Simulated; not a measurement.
# The gap of BaS (Fm-3m): a ladder of methods and an error budget, part 3 of 3

Wanted: the gap of BaS (Fm-3m) by functionals, hybrids and G0W0, carried to the basis limit, with what remains uncertain.

Density functionals, hybrids, G0W0, plane waves, PAW. Known limits of the many-body steps: not at the basis limit; no spin-orbit coupling.

So far. Step 13 (G0W0@HSE06, 4×4×4 mesh, 194 empty bands, screening to …): Against the run with 4×4×4 mesh, 194 empty bands, screening to 120 eV, PAW set soft_1 files on PBE, the gap moves by +0.47 eV, while the start moved by +0.91 eV. Step 14 (G0W0@PBE, 4×4×4 mesh, 194 empty bands, screening to 120 …): Against the run with 4×4×4 mesh, 194 empty bands, screening to 120 eV, PAW set soft_1 files, the gap moves by −0.04 eV.

In doubt: masses and optical values from hybrid runs of this build are listed as unsure (step 13), which bears on the screening that GW takes from such a start.

### 15. G0W0@PBE, 4×4×4 mesh, 194 empty bands, screening to 120 eV, hard PAW files

Other atomic data (hard PAW) test the pseudisation: the cutoff goes from 420 to 510 eV, with the same valence electrons.

This step: G0W0 on PBE, plane waves, PAW.

input.yaml reads:

```yaml
crystal:
  lattice:
    - [0.0, 3.19375, 3.19375]
    - [3.19375, 0.0, 3.19375]
    - [3.19375, 3.19375, 0.0]
  atoms:
    - { symbol: Ba, position: [0.0, 0.0, 0.0] }
    - { symbol: S, position: [0.5, 0.5, 0.5] }
kpoints:
  mp_grid: { grid: [4, 4, 4] }
hamiltonian:
  xc: pbe
  pseudopotentials: { kind: paw, source: dft }
scf:
  occupations: { method: fixed }
gw:
  n_empty_bands: 194
  ecut_chi: 120
  qp_bands: [v2, c2]
  qp_kpoints: band_edges
  screening: { model: contour_deformation }
```

Started as:

```console
$ dft run input.yaml --threads 24 --pin off --max-ram 82944MiB --backend cuda --events-out ev --progress --plain --runs-dir out --devices 1 --max-vram 78GiB
```

Numbers of over 12 decimals in the logs are rounded to 6 here.

What it wrote:

```text
GPUs: using 1 of 1 available (devices: 1).
[...]
GPU FFT provider: cuFFT
GPU libraries: cuBLAS 13.8.1, cuFFT 12.4.0, cuSOLVER 12.3.2
[...]
Crystal: 2 atoms, lattice volume = 65.153 Å³
Basis set: ecut = 510 eV, 1687 PW (Γ)
Bands: 12, of which v1, the nominal top of the filled ones, is band 8 counted from 1 (7 counted from 0)
Symmetry: 48 space group operations
[...]
k-points: 8 of 64
[...]
2    10     11.5040    -6.9825    -4.4223   -11.9495  0.7620    12.0562    12.0487  root
[...]
7     7      5.4442   -17.2832     2.2304   -14.0960  0.7532     4.4677     4.4874  root
     7     8      5.4442   -17.2832     2.2304   -14.0960  0.7532     4.4677     4.4874  root
     7     9     10.1646    -5.7961    -4.0415   -10.3240  0.7873    10.6537    10.6510  root
     7    10     10.1646    -5.7961    -4.0415   -10.3240  0.7873    10.6537    10.6510  root
[key lines of the parts left out:]
SCF converged after 7 iterations
Free energy (F): -6840.726599 eV
Fermi energy:    5.869555 eV
```

It took 2.3 s on 1 × NVIDIA GB200 (shared by 2 runs) with 24 threads of Arm Neoverse V2, shared host; peak memory 1.2 GiB; 6 s of CPU time.

This step gave:

```
bands summed                                 : 202
RPA ε∞ on this mesh (eigenvalues)            : 4.643, 4.643, 4.643
plane waves in the screening matrix          : 181
G0W0 gap on the mesh                         : 3.391 eV
k of the valence top                         : 0, 0, 0
k of the conduction bottom                   : 0, -0.5, -0.5
starting gap on the mesh                     : 2.203 eV
least direct G0W0 gap on the computed points : 3.524 eV
```

Against the run with 4×4×4 mesh, 194 empty bands, screening to 120 eV, PAW set soft_1 files, the gap moves by −0.017 eV.

### 16. G0W0@LDA, 4×4×4 mesh, 194 empty bands, screening to 120 eV, PAW set soft_1 files

This step: G0W0 on LDA, plane waves, PAW; PAW set soft_1.

Changes to input.yaml since step 15:

```diff
@@ -11,4 +11,4 @@
 hamiltonian:
-  xc: pbe
-  pseudopotentials: { kind: paw, source: dft }
+  xc: lda
+  pseudopotentials: { kind: paw, paw: { folder: soft_1 }, xc_functional: pbe }
 scf:
```

What it wrote:

```text
GPUs: using 1 of 1 available (devices: 1).
[...]
GPU FFT provider: cuFFT
GPU libraries: cuBLAS 13.8.1, cuFFT 12.4.0, cuSOLVER 12.3.2
[...]
Crystal: 2 atoms, lattice volume = 65.153 Å³
Basis set: ecut = 420 eV, 1243 PW (Γ)
Bands: 12, of which v1, the nominal top of the filled ones, is band 8 counted from 1 (7 counted from 0)
Symmetry: 48 space group operations
[...]
k-points: 8 of 64
[...]
2    10     11.0406    -6.9943    -4.5535   -12.2923  0.7531    11.8062    11.7851  root
[...]
7     7      5.1045   -17.2091     2.1767   -14.2589  0.7478     4.3174     4.3310  root
     7     8      5.1045   -17.2091     2.1767   -14.2589  0.7478     4.3174     4.3310  root
     7     9      9.6798    -5.8144    -4.1451   -10.6981  0.7848    10.4318    10.4183  root
     7    10      9.6798    -5.8144    -4.1451   -10.6981  0.7848    10.4318    10.4183  root
[key lines of the parts left out:]
SCF converged after 7 iterations
Free energy (F): -6653.546836 eV
Fermi energy:    5.553040 eV
```

Elapsed: 2 s, on 1 × NVIDIA GB200 (shared by 2 runs) with 24 threads; peak memory 1.2 GiB.

Numbers from this step:

| Property | Result |
| --- | --- |
| bands summed | 202 |
| RPA ε∞ on this mesh (eigenvalues) | 5.020, 5.020, 5.020 |
| plane waves in the screening matrix | 181 |
| G0W0 gap on the mesh | 3.350 eV |
| k of the valence top | 0, 0, 0 |
| k of the conduction bottom | 0, -0.5, -0.5 |
| starting gap on the mesh | 2.001 eV |
| least direct G0W0 gap on the computed points | 3.476 eV |

Against the run with 4×4×4 mesh, 194 empty bands, screening to 120 eV, PAW set soft_1 files on HSE06, the gap moves by −0.52 eV, while the start moved by −1.11 eV.

### 17. The ladder

Times are wall times on 1 × NVIDIA GB200 (shared by 2 runs) with 24 threads of Arm Neoverse V2, shared host, good to a factor of about two. G0W0 rows are gaps on the mesh, lowered by the amount that the mesh misses the start's edges, a rough step that assumes the same correction there.

```
                                   level  gap (eV)  least direct gap (eV)   time
                                     PBE      2.21                   2.31  1.5 s
                                     LDA      2.01                   2.12  1.3 s
                                 PBE+SOC      2.16                   2.23  1.4 s
                                  r2SCAN      2.55                   2.66  1.9 s
                                   HSE06      3.11                   3.24  2.9 s
                                    PBE0      3.81                   3.95  4.1 s
                                DDH-PBE0      3.54                   3.67  6.3 s
               G0W0@PBE (68 empty bands)      3.23                      -  1.6 s
              G0W0@PBE (194 empty bands)      3.41                      -  2.2 s
              G0W0@PBE (418 empty bands)      3.52                      -  2.6 s
            G0W0@HSE06 (194 empty bands)      3.87                      -  6.2 s
G0W0@PBE (194 empty bands, plasmon pole)      3.37                      -  2.5 s
    G0W0@PBE (194 empty bands, hard PAW)      3.39                      -  2.3 s
              G0W0@LDA (194 empty bands)      3.35                      -    2 s
```

### 18. Adding up the best estimate

```
                                                                   term      eV  running total (eV)
                                             G0W0 on the mesh, top rung   3.516               3.516
to the limit, by a line in one over the bands through the two top rungs  +0.097               3.613
                                            spin-orbit change, from PBE  −0.045               3.568
```

Changes that are not added in, each against a run with equal bands and cutoff:

```
                                 change     eV
                            start HSE06  +0.47
plasmon pole in place of full frequency  −0.04
                         hard PAW files  −0.02
                              start LDA  −0.06
```

### 19. What came out

```yaml
pbe_gap: 2.21 eV, indirect
hse06: 3.11 eV
pbe0: 3.81 eV
ddh_pbe0: 3.54 eV
g0w0_top_rung_on_the_mesh: 3.52 eV
best_estimate_g0w0_pbe_with_spin_orbit_change: 3.57 eV
gw_settings_of_the_top_rung: 4×4×4 mesh, 418 empty bands, screening to 200 eV, PAW set soft_1 files
known_limits: one-shot GW, static lattice; one k mesh, untested
```

In words: The best estimate for G0W0@PBE is 3.57 eV, indirect by PBE+SOC, against 2.16 eV at the start (both with spin-orbit coupling). The pair of rungs below gives a limit −0.10 eV away. Of the changes left open the largest, +0.47 eV, comes from starting at HSE06. Among the functionals DDH-PBE0 comes nearest: −0.07 eV from the estimate without its spin-orbit term (3.61 eV). That ranking leans on the start chosen for G0W0. The RPA ε∞ on the GW mesh averages 4.6 against 4.8 from perturbation theory, which takes a denser mesh of its own and holds the xc response as well. All runs took 42 s, 47 % of it in G0W0.

[Paths, hosts, dates, memory and timing lines, banners, echoed tables and standing remarks are left out of the program output.]

[Logs are printed without paths, hosts, clocks, repeated set-up lines and the standing remarks that a program may print on its own settings, such as how far it seeks lower states.]

[Runs of the session that timed out or met a known fault of the program may be left out.]

[Cells called generated may have been cut or substituted from an entry of the Crystallography Open Database or the Materials Project.]

[Hosts, paths, dates, database ids (printed as entryN), source tags and the programs' standing remarks are cut or masked in the printed files.]
